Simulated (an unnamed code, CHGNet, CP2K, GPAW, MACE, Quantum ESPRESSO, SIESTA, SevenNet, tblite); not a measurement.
**Running glassy ZnIn2Ga2O7 (96 atoms) with GPAW**

Wanted: GPAW inputs and outputs for glassy ZnIn2Ga2O7 (96 atoms), checked against a plane-wave reference.

Main program and level: GPAW 26.7.0; the method is named at each step.

**1. The starting structure**

The cell holds 96 atoms: 16 Ga, 16 In, 56 O and 8 Zn. Its edges and angles: a = 10.656 Å, b = 10.656 Å, c = 10.656 Å, α = 90.0°, β = 90.0°, γ = 90.0°. 96 atoms (16 Fe, 16 Sc, 56 O, 8 Zn) placed at random at 4.16 g/cm³, melted at 4500 K for 20 ps at fixed volume with the Morse and Coulomb pair potential with partial charges (Pedone, Malavasi, Menziani, Cormack and Segre, J. Phys. Chem. B 110, 11780 (2006)). Quenched from 4500 K to 300 K at 100 K/ps and fixed volume, held 5 ps. Then Fe was replaced by Ga, Sc was replaced by In (the potential has no terms for the new elements, so the cell is a start for a DFT relaxation). Then every atom was moved at random, 0.03 Å r.m.s. a Cartesian component.

The yardstick, on the same geometry:

| Quantity | Value |
| --- | --- |
| method | Kohn-Sham DFT, PBE, SSSP efficiency 1.3.0 pseudopotentials, plane waves (Quantum ESPRESSO 7.5); sssp-pbe-1.3.0-efficiency, cutoffs 60/480 Ry, Γ point |
| r.m.s. force component | 1.051 eV/Å |
| longest force | 4.411 eV/Å |
| pressure | 4.903 GPa |
| gap (highest filled to lowest empty level) | 0.5121 eV |
| time | 10 min on 4 MPI ranks of Arm Neoverse V1, shared host |
| CPU time | 41 min |

**2. PBE, LCAO dzp, h 0.18 Å**

Method: Kohn-Sham DFT, PBE, PAW, atomic orbitals (dzp).

Input file run.py:

```python
import numpy as np
from ase.io import read
from gpaw import GPAW, FermiDirac
from ase.parallel import parprint as print

atoms = read("structure.xyz")
atoms.calc = GPAW(
    mode="lcao",
    basis="dzp",
    h=0.18,
    xc="PBE",
    kpts={"size": (1, 1, 1), "gamma": True},
    occupations=FermiDirac(0.05),
    maxiter=200,
    symmetry={"point_group": False},
    txt="gpaw.txt",
)
energy = atoms.get_potential_energy(force_consistent=True)
forces = atoms.get_forces()
print(f"energy {energy:.6f} eV")
print("forces (eV/A)")
for i, (a, f) in enumerate(zip(atoms, forces)):
    print(f"{i:4d} {a.symbol:2s} {f[0]:10.5f} {f[1]:10.5f} {f[2]:10.5f}")
print(f"Fermi level {atoms.calc.get_fermi_level():.4f} eV")
for k in range(len(atoms.calc.get_ibz_k_points())):
    for s in range(atoms.calc.get_number_of_spins()):
        e = atoms.calc.get_eigenvalues(kpt=k, spin=s)
        n = np.searchsorted(e, atoms.calc.get_fermi_level())
        print(f"k {k} spin {s} levels about the Fermi level:", np.round(e[max(n - 6, 0):n], 4).tolist(), "|", np.round(e[n:n + 6], 4).tolist())
```

Input file structure.xyz:

```xyz
96
Lattice="10.65570 0.00000 0.00000 0.00000 10.65570 0.00000 0.00000 0.00000 10.65570" Properties=species:S:1:pos:R:3 pbc="T T T"
Ga 4.93934 6.62145 5.52402
Ga 6.17967 5.53084 0.34205
Ga 0.04294 1.07697 0.69166
Ga 8.45764 3.34067 0.52724
Ga 8.03429 10.64707 9.74656
Ga 7.72410 4.50555 8.30548
Ga 8.27149 1.26568 3.11924
Ga 0.55900 3.28515 3.03964
Ga 5.72424 7.15434 8.56452
Ga 0.14982 5.76868 7.34966
Ga 0.19010 8.64231 5.43110
Ga 5.62909 0.86375 1.47677
Ga 7.20102 1.66623 6.58778
Ga 5.55258 2.45827 9.09624
Ga 8.85478 8.29781 8.00616
Ga 5.01063 3.84724 6.51351
In 7.48019 8.90966 1.72569
In 9.32736 3.63977 5.23973
In 7.70748 9.06097 4.98026
In 2.06539 5.46701 4.99156
In 9.15112 6.37360 10.52368
In 10.29948 8.88856 1.78142
In 5.46201 9.77692 7.83301
In 5.57474 0.71319 4.43831
In 0.57839 3.58032 9.99292
In 3.12660 8.75206 3.32255
In 2.91028 0.85960 6.13225
In 2.75610 8.71285 7.92230
In 10.40508 0.51648 6.82327
In 6.58213 3.94154 3.26778
In 3.06628 4.97397 8.59297
In 1.78877 6.72588 0.09356
O 3.46736 6.95242 4.31055
O 1.15412 1.37672 5.56569
O 4.74008 5.84486 9.48336
O 9.04520 2.15863 6.80398
O 6.59481 0.81921 8.51156
O 8.08586 5.26381 1.33473
O 4.02072 10.04875 1.80167
O 6.32586 5.77283 7.01390
O 6.62017 3.26714 7.37897
O 6.16358 7.50353 0.97382
O 0.31711 4.40272 4.56149
O 9.12309 1.51194 10.36224
O 8.17676 4.89619 4.01049
O 2.14094 7.02040 8.83784
O 8.81855 8.12039 3.14034
O 1.20921 9.61517 6.88870
O 7.36831 6.18244 9.48304
O 3.18989 7.30565 1.48231
O 4.50225 8.92117 9.40451
O 6.36849 7.53774 4.78622
O 3.78448 10.25600 4.74509
O 1.50714 1.73485 10.09755
O 4.64993 8.00041 6.99781
O 2.64805 4.42968 3.27087
[... 36 atom lines left out ...]
Zn 0.49474 0.59704 3.75432
Zn 3.75922 3.19735 2.05666
Zn 4.45749 8.42195 0.69560
Zn 2.56206 0.37039 1.16989
```

Launch:

```console
$ OMP_NUM_THREADS=1 mpirun -np 2 gpaw python run.py > output.txt
```

Log:

```text
energy -481.696132 eV
forces (eV/A)
   0 Ga    0.65853   -0.70649    1.97963
   1 Ga    0.06337    1.22448   -1.61998
   2 Ga   -0.08343   -0.82913    0.96307
   3 Ga   -0.14717   -0.81059   -0.64737
   4 Ga    0.49335    0.24952   -0.61761
   5 Ga    1.02749    2.20928    0.97838
   6 Ga    0.65689   -1.40982    0.62655
   7 Ga    2.04341    0.15623   -2.49621
   8 Ga    0.81406   -0.71609   -0.75328
   9 Ga   -2.45205    1.23351    2.34972
  10 Ga    0.02209   -0.96635   -0.39743
  11 Ga   -0.62885    0.40892   -0.25020
  12 Ga    0.89687   -2.47532    0.39774
  13 Ga    2.44812   -1.13241    1.33297
  14 Ga   -0.84282    0.95000   -0.83144
  15 Ga   -0.82610    1.18432   -2.00552
  16 In   -1.60060   -1.77804    0.24635
  17 In   -2.41578   -2.31423    3.38925
  18 In    0.51032    0.57493   -0.93076
  19 In    0.74926   -0.42272    0.45639
  20 In   -0.15841    1.09659   -1.08227
  21 In    0.61824   -2.22283    1.60840
  22 In    1.03735    3.18680   -1.78173
  23 In   -2.57644   -0.92473    0.71286
[...]
88 Zn   -1.27312   -0.10157    0.63944
  89 Zn    0.32434    1.09253   -0.64800
  90 Zn    0.62393    1.85411    0.60006
  91 Zn   -1.10544    0.53085    1.14688
  92 Zn   -0.39812   -1.22981    0.64130
  93 Zn   -0.48115   -0.06225    0.02032
  94 Zn    1.58698    0.66011   -1.94883
  95 Zn   -0.64614    0.38431   -0.10976
Fermi level 5.1526 eV
k 0 spin 0 levels about the Fermi level: [4.5704, 4.6408, 4.6813, 4.7175, 4.7728, 4.9303] | [5.3715, 7.607, 7.8036, 7.9456, 7.9719, 8.1075]
```

gpaw.txt:

```text
Input parameters:
  mode=LCAO(),
  basis={'default': 'dzp'},
  h=0.18,
  kpts=MonkhorstPack(size=(1, 1, 1), gamma=True),
  maxiter=200,
  occupations=Occupations(name='fermi-dirac', width=0.05, fixmagmom=False),
  symmetry=Symmetry(point_group=False),
  xc=XC(name='PBE')
Unit cell  # Å
| periodic |         x |         y |         z |   lengths |    angles |
|----------|-----------|-----------|-----------|-----------|-----------|
|      yes | 10.655700 |  0.000000 |  0.000000 | 10.655700 | 90.000000 |
|      yes |  0.000000 | 10.655700 |  0.000000 | 10.655700 | 90.000000 |
|      yes |  0.000000 |  0.000000 | 10.655700 | 10.655700 | 90.000000 |
Number of symmetries: 1
Symmetry operations  # r_c * U_cc + t_c -> r_c
|   | kind |            matrix            |
|---|------|------------------------------|
| 0 |  E   |  1, 0, 0,  0, 1, 0,  0, 0, 1 |
BZ-sampling:
  Number of BZ points: 1
  Number of IBZ points: 1
  Monkhorst-Pack size: [1, 1, 1]
  Monkhorst-Pack shift: [0, 0, 0]
[... lines left out ...]
        l=1, rc=8.1562 Bohr: p-type Gaussian polarization
      Number of RI-basis functions 0
Reference energy: -3910939.801113  # eV
eigensolver:
density mixing:
  MSR1-Mixer
occupation numbers:
  Fermi-Dirac:
    width: 0.0500  # eV
FastPoissonSolver using
    Stencil: 6*3+1=19 point O(h^6) finite-difference Laplacian
xc functional:
  name: PBE with 2 nearest neighbor stencil
interpolation: tri-quintic # 5. degree polynomial
convergence criteria:
- Maximum [total energy] change in last 3 cyles: 0.0005 eV / valence electron
- Maximum integral of absolute [dens]ity change: 0.0001 electrons / valence electron
- Maximum integral of absolute [eigenst]ate change: 4e-08 eV^2 / valence electron
maximum number of iterations: 200
SCF iterations
|iter     |      energy | eigst |  dens |
|---------|-------------|-------|-------|
|iter:   1| -538.329059 |      c|       |
|iter:   2| -522.976749 |      c| -0.92 |
|iter:   3| -482.391183 |      c| -0.97 |
|iter:   4| -481.908780 |      c| -1.54 |
|iter:   5| -482.201521 |      c| -1.80 |
|iter:   6| -481.810746 |      c| -2.16 |
|iter:   7| -481.747911 |      c| -2.59 |
|iter:   8| -481.706857c|      c| -2.88 |
|iter:   9| -481.697689c|      c| -3.21 |
|iter:  10| -481.692798c|      c| -3.42 |
|iter:  11| -481.690486c|      c| -3.64 |
|iter:  12| -481.689273c|      c| -4.01c|
Converged in 12 steps
Energy contributions relative to reference atoms: (reference = -3910939.801113)
Energy contributions:
  Kinetic:        1389.803713
  Coulomb:       -1207.994213
  Zero:             13.246394
  External:          0.000000
  Xc:             -676.738309
  Entropy:          -0.013718
  Spinorbit:         0.000000
  ----------------------------
  Free energy:    -481.696132
  Extrapolated:   -481.689273
dipole moment: (-69.969028, -1.859581, -27.535509)  # |e|*Ang
Fermi level: 5.153
Eigenvalues  # (at kpt = [0.000, 0.000, 0.000])
| band index |      eig [eV] | occ [0-2] |
|------------|---------------|-----------|
|          0 |       -14.301 |     2.000 |
|        ... |               |           |
|        336 |         4.381 |     2.000 |
|        337 |         4.429 |     2.000 |
[...]
|        351 |         8.585 |     0.000 |
|        ... |               |           |
|        416 |        13.596 |     0.000 |
Gap: 0.441 eV
Transition (v -> c):
  (s=0, k=0, n=343, [0.00, 0.00, 0.00]) -> (s=0, k=0, n=344, [0.00, 0.00, 0.00])
No difference between direct/indirect transitions
```

Banners, paths, timers and routine set-up lines are dropped from the logs unmarked, and long logs keep their key lines alone; longer cuts are marked.

Against the reference:

* r.m.s. force component: 1.137 eV/Å
* r.m.s. difference of force components: 307.3 meV/Å
* longest difference of force vectors: 1385 meV/Å
* force difference over r.m.s. force: 29.24 %
* slope of forces against the reference's: 1.043
* correlation of force components: 0.9636
* gap (highest filled to lowest empty level): 0.4412 eV
* gap difference: -0.0709 eV

This run lies far from the reference in forces at the same functional. Basis and potentials both differ; the latter hold 688 valence electrons against the reference's 912.

Length of the force difference by element (eV/Å):

```csv
element,atoms,mean,most
Ga,16,0.61,1.1
In,16,0.18,0.42
O,56,0.48,1.4
Zn,8,0.17,0.28
```

Levels nearest the highest filled one (eV from it): -0.36, -0.29, -0.25, -0.21, -0.16, 0.00, 0.44, 2.68, 2.87, 3.02, 3.04, 3.18.

Local excerpt of 13 atoms (numbers count through the whole input) about O82, picked at random; x, y, z are measured from there.

```csv
atom,x,y,z,distance (Å),bonds,Fx,Fy,Fz (eV/Å)
O82,0.00,0.00,0.00,0.00,4,0.60,-0.22,-0.56
Zn93,-1.01,-1.06,1.34,1.98,3,-0.40,-1.23,0.64
Ga8,-0.95,1.63,0.62,1.99,5,2.04,0.16,-2.50
Zn96,1.06,-1.28,-1.25,2.08,3,-0.65,0.38,-0.11
Ga3,-1.46,-0.58,-1.73,2.34,6,-0.08,-0.83,0.96
O58,-1.73,1.59,-1.27,2.67,4,-1.05,-0.35,3.04
Zn94,2.25,1.54,-0.36,2.76,3,-0.48,-0.06,0.02
O75,-2.35,0.59,1.37,2.78,4,-0.31,-0.61,0.00
O54,0.00,0.08,-2.98,2.98,3,0.50,-1.30,-0.04
O76,-0.53,-2.46,-1.68,3.03,3,2.21,2.38,-1.82
O86,-2.65,-1.51,-0.22,3.06,3,0.89,0.92,-0.18
O56,1.14,2.78,0.85,3.12,4,-0.86,-1.59,-1.04
O34,-0.35,-0.28,3.15,3.18,3,-1.67,1.48,-1.06
```

Atoms are counted from 1 here, from 0 in the log.

Forces lie 29 % from the reference's.

**3. PBE, plane waves 500 eV**

Method: Kohn-Sham DFT, PBE, PAW, plane waves.

Changes to run.py since step 2:

```diff
@@ -2,3 +2,3 @@
 from ase.io import read
-from gpaw import GPAW, FermiDirac
+from gpaw import GPAW, FermiDirac, PW
 from ase.parallel import parprint as print
@@ -7,5 +7,3 @@
 atoms.calc = GPAW(
-    mode="lcao",
-    basis="dzp",
-    h=0.18,
+    mode=PW(500),
     xc="PBE",
@@ -15,2 +13,3 @@
     symmetry={"point_group": False},
+    nbands=497,
     txt="gpaw.txt",
@@ -23,2 +22,6 @@
     print(f"{i:4d} {a.symbol:2s} {f[0]:10.5f} {f[1]:10.5f} {f[2]:10.5f}")
+stress = -atoms.get_stress(voigt=False) * 160.21766
+print("stress (GPa, compression positive)")
+for row in stress:
+    print(" ".join(f"{x:10.4f}" for x in row))
 print(f"Fermi level {atoms.calc.get_fermi_level():.4f} eV")
```

structure.xyz is that of step 2.

Log:

```text
energy -502.663501 eV
forces (eV/A)
   0 Ga    0.75161   -0.67124    1.89749
   1 Ga    0.11867    1.36287   -1.61188
   2 Ga   -0.14753   -0.70779    0.80354
   3 Ga   -0.08107   -0.77865   -0.79052
   4 Ga    0.48175    0.44432   -0.59347
   5 Ga    0.83144    2.15108    0.94074
   6 Ga    0.55668   -1.11753    0.49378
   7 Ga    1.62986   -0.16206   -2.22736
   8 Ga    0.87303   -0.77121   -0.75641
   9 Ga   -2.37554    1.14565    2.21692
  10 Ga    0.00411   -0.69935   -0.22502
  11 Ga   -0.68200    0.36715   -0.29058
  12 Ga    0.84421   -2.07728    0.36169
  13 Ga    2.41253   -0.89855    1.23890
  14 Ga   -0.83921    0.93270   -0.74894
  15 Ga   -0.62102    1.02704   -1.80583
  16 In   -1.51524   -1.62274    0.06668
  17 In   -2.09152   -2.10524    3.02163
  18 In    0.48041    0.35583   -0.85338
  19 In    0.69295   -0.34667    0.35435
  20 In   -0.24856    1.01304   -1.13808
  21 In    0.43463   -1.91918    1.40004
  22 In    0.95173    2.69279   -1.47741
  23 In   -2.30794   -0.76302    0.70310
[...]
88 Zn   -1.19225   -0.04345    0.64454
  89 Zn    0.23481    1.04810   -0.61437
  90 Zn    0.41626    1.74851    0.54499
  91 Zn   -1.07246    0.55234    1.10727
  92 Zn   -0.36422   -0.96692    0.60309
  93 Zn   -0.33747   -0.01403    0.20201
  94 Zn    1.61234    0.62580   -1.86712
  95 Zn   -0.78656    0.31177   -0.06254
stress (GPa, compression positive)
   -7.8770    -0.2551    -0.7716
   -0.2551   -11.5111    -2.1665
   -0.7716    -2.1665   -10.0823
Fermi level 5.0947 eV
k 0 spin 0 levels about the Fermi level: [4.4921, 4.5557, 4.5986, 4.6425, 4.6947, 4.8522] | [5.3339, 7.5355, 7.7328, 7.895, 7.9128, 8.0448]
```

gpaw.txt:

```text
Input parameters:
  mode=PW(ecut=500.0),
  kpts=MonkhorstPack(size=(1, 1, 1), gamma=True),
  maxiter=200,
  nbands=497,
  occupations=Occupations(name='fermi-dirac', width=0.05, fixmagmom=False),
  symmetry=Symmetry(point_group=False),
  xc=XC(name='PBE')
Diagonalizing LCAO Hamiltonian
Converting LCAO to pw mode
        .-------------------------.
       /|                   Ga    |
[... lines left out ...]
  Converge bands: occupied
[... lines left out ...]
  Fermi-Dirac:
[... lines left out ...]
convergence criteria:
- Maximum [total energy] change in last 3 cyles: 0.0005 eV / valence electron
[... lines left out ...]
Converged in 23 steps
[... lines left out ...]
  Spinorbit:         0.000000
  ----------------------------
  Free energy:    -502.663501
  Extrapolated:   -502.658574
dipole moment: (-70.380872, -1.282974, -27.611427)  # |e|*Ang
Fermi level: 5.095
Eigenvalues  # (at kpt = [0.000, 0.000, 0.000])
| band index |      eig [eV] | occ [0-2] |
|------------|---------------|-----------|
|          0 |       -14.297 |     2.000 |
|        ... |               |           |
|        336 |         4.297 |     2.000 |
|        337 |         4.344 |     2.000 |
[...]
|        ... |               |           |
[...]
Gap: 0.482 eV
Transition (v -> c):
  (s=0, k=0, n=343, [0.00, 0.00, 0.00]) -> (s=0, k=0, n=344, [0.00, 0.00, 0.00])
No difference between direct/indirect transitions
Stress tensor  # eV/Ang^3
|        x |        y |        z |
|----------|----------|----------|
[...]
| 0.001592 | 0.071847 | 0.013522 |
| 0.004816 | 0.013522 | 0.062929 |
```

Compared with the plane-wave run:

- r.m.s. force component: 1.041 eV/Å
- r.m.s. difference of force components: 206.2 meV/Å
- longest difference of force vectors: 936.9 meV/Å
- force difference over r.m.s. force: 19.62 %
- slope of forces against the reference's: 0.9717
- correlation of force components: 0.9806
- gap (highest filled to lowest empty level): 0.4817 eV
- gap difference: -0.0304 eV
- pressure: -9.823 GPa
- pressure difference: -14.73 GPa

This run lies far from the reference in forces at the same functional. Basis and potentials both differ; the latter hold 688 valence electrons against the reference's 912.

Against the first run (29 %), the force difference from the reference is 20 % (23 SCF steps against 12).

The run ends at a pressure of -9.82 GPa, with forces up to 4.2 eV/Å.

**4. PBE, LCAO dzp, h 0.18 Å, other mixer settings**

Method: Kohn-Sham DFT, PBE, PAW, atomic orbitals (dzp).

Changes to run.py since step 3:

```diff
@@ -2,3 +2,3 @@
 from ase.io import read
-from gpaw import GPAW, FermiDirac, PW
+from gpaw import GPAW, FermiDirac, Mixer
 from ase.parallel import parprint as print
@@ -7,3 +7,5 @@
 atoms.calc = GPAW(
-    mode=PW(500),
+    mode="lcao",
+    basis="dzp",
+    h=0.18,
     xc="PBE",
@@ -11,5 +13,5 @@
     occupations=FermiDirac(0.05),
+    mixer=Mixer(0.1, 5, 50),
     maxiter=200,
     symmetry={"point_group": False},
-    nbands=497,
     txt="gpaw.txt",
@@ -22,6 +24,2 @@
     print(f"{i:4d} {a.symbol:2s} {f[0]:10.5f} {f[1]:10.5f} {f[2]:10.5f}")
-stress = -atoms.get_stress(voigt=False) * 160.21766
-print("stress (GPa, compression positive)")
-for row in stress:
-    print(" ".join(f"{x:10.4f}" for x in row))
 print(f"Fermi level {atoms.calc.get_fermi_level():.4f} eV")
```

structure.xyz is that of step 3.

Log:

```text
energy -481.695836 eV
forces (eV/A)
   0 Ga    0.66649   -0.70272    1.97569
   1 Ga    0.06121    1.25677   -1.60941
   2 Ga   -0.08377   -0.82928    0.96502
   3 Ga   -0.14654   -0.80484   -0.64739
   4 Ga    0.49208    0.24701   -0.61410
   5 Ga    1.02199    2.21656    0.98415
   6 Ga    0.65298   -1.40960    0.62259
   7 Ga    2.04138    0.15049   -2.49488
   8 Ga    0.81320   -0.71738   -0.74359
   9 Ga   -2.45355    1.23342    2.35138
  10 Ga    0.01903   -0.96078   -0.39920
  11 Ga   -0.63190    0.40412   -0.24910
  12 Ga    0.89712   -2.47422    0.39632
  13 Ga    2.44926   -1.12953    1.33293
  14 Ga   -0.84654    0.94902   -0.82974
  15 Ga   -0.82397    1.18548   -2.00724
  16 In   -1.61487   -1.79883    0.23471
  17 In   -2.41646   -2.30804    3.38216
  18 In    0.50603    0.56449   -0.93395
  19 In    0.75008   -0.41630    0.45669
  20 In   -0.16639    1.09748   -1.07743
  21 In    0.61297   -2.22423    1.60813
  22 In    1.03643    3.17751   -1.77254
  23 In   -2.56816   -0.92742    0.71600
[...]
88 Zn   -1.27270   -0.10076    0.64220
  89 Zn    0.32882    1.09434   -0.65021
  90 Zn    0.61289    1.85602    0.59703
  91 Zn   -1.10925    0.53256    1.14409
  92 Zn   -0.40049   -1.22866    0.63743
  93 Zn   -0.47416   -0.05841    0.02364
  94 Zn    1.60805    0.64703   -1.93834
  95 Zn   -0.64633    0.38005   -0.10671
Fermi level 5.1594 eV
k 0 spin 0 levels about the Fermi level: [4.5759, 4.6438, 4.6835, 4.7278, 4.7866, 4.9447] | [5.371, 7.6058, 7.8027, 7.945, 7.9716, 8.1066]
```

gpaw.txt:

```text
Input parameters:
  mode=LCAO(),
  basis={'default': 'dzp'},
  h=0.18,
  kpts=MonkhorstPack(size=(1, 1, 1), gamma=True),
  maxiter=200,
  mixer=Pulay(name='pulay', nmaxold=5, beta=0.1, weight=50, sigma=0.015, g_ss=None),
  occupations=Occupations(name='fermi-dirac', width=0.05, fixmagmom=False),
  symmetry=Symmetry(point_group=False),
  xc=XC(name='PBE')
Unit cell  # Å
[... lines left out ...]
  Fermi-Dirac:
[... lines left out ...]
convergence criteria:
- Maximum [total energy] change in last 3 cyles: 0.0005 eV / valence electron
[... lines left out ...]
Converged in 14 steps
[... lines left out ...]
  Coulomb:       -1208.472678
  Zero:             13.329185
  External:          0.000000
  Xc:             -676.782785
  Entropy:          -0.015424
  Spinorbit:         0.000000
  ----------------------------
  Free energy:    -481.695836
  Extrapolated:   -481.688124
dipole moment: (-69.973061, -1.866856, -27.520307)  # |e|*Ang
Fermi level: 5.159
Eigenvalues  # (at kpt = [0.000, 0.000, 0.000])
| band index |      eig [eV] | occ [0-2] |
|------------|---------------|-----------|
|          0 |       -14.302 |     2.000 |
|        ... |               |           |
|        336 |         4.382 |     2.000 |
|        337 |         4.432 |     2.000 |
[...]
|        351 |         8.584 |     0.000 |
|        ... |               |           |
|        416 |        13.596 |     0.000 |
Gap: 0.426 eV
Transition (v -> c):
  (s=0, k=0, n=343, [0.00, 0.00, 0.00]) -> (s=0, k=0, n=344, [0.00, 0.00, 0.00])
No difference between direct/indirect transitions
```

Hardware: 2 MPI ranks.

Numbers from this run, and their distance from the reference:

| Quantity | Value |
| --- | --- |
| r.m.s. force component | 1.137 eV/Å |
| r.m.s. difference of force components | 306.9 meV/Å |
| longest difference of force vectors | 1384 meV/Å |
| force difference over r.m.s. force | 29.2 % |
| slope of forces against the reference's | 1.042 |
| correlation of force components | 0.9637 |
| gap (highest filled to lowest empty level) | 0.4263 eV |
| gap difference | -0.0858 eV |
| energy less the same-level run's | 0.0031 meV/atom |
| r.m.s. force difference from the same-level run | 5.56 meV/Å |

This run lies far from the reference in forces at the same functional. Basis and potentials both differ; the latter hold 688 valence electrons against the reference's 912.

Against the first run (29 %), the force difference from the reference is 29 %: another solver or mixer reaches the same state.

(Part 1 of 2 ends here.)

[Also dropped from logs without a mark: logging warnings of Python, and SIESTA's first energy breakdown and zero terms.]

[Logs are printed without paths, hosts, clocks, repeated set-up lines and the standing remarks that a program may print on its own settings, such as how far it seeks lower states.]

[Hosts, paths, dates, database ids (printed as entryN), source tags and the programs' standing remarks are cut or masked in the printed files.]
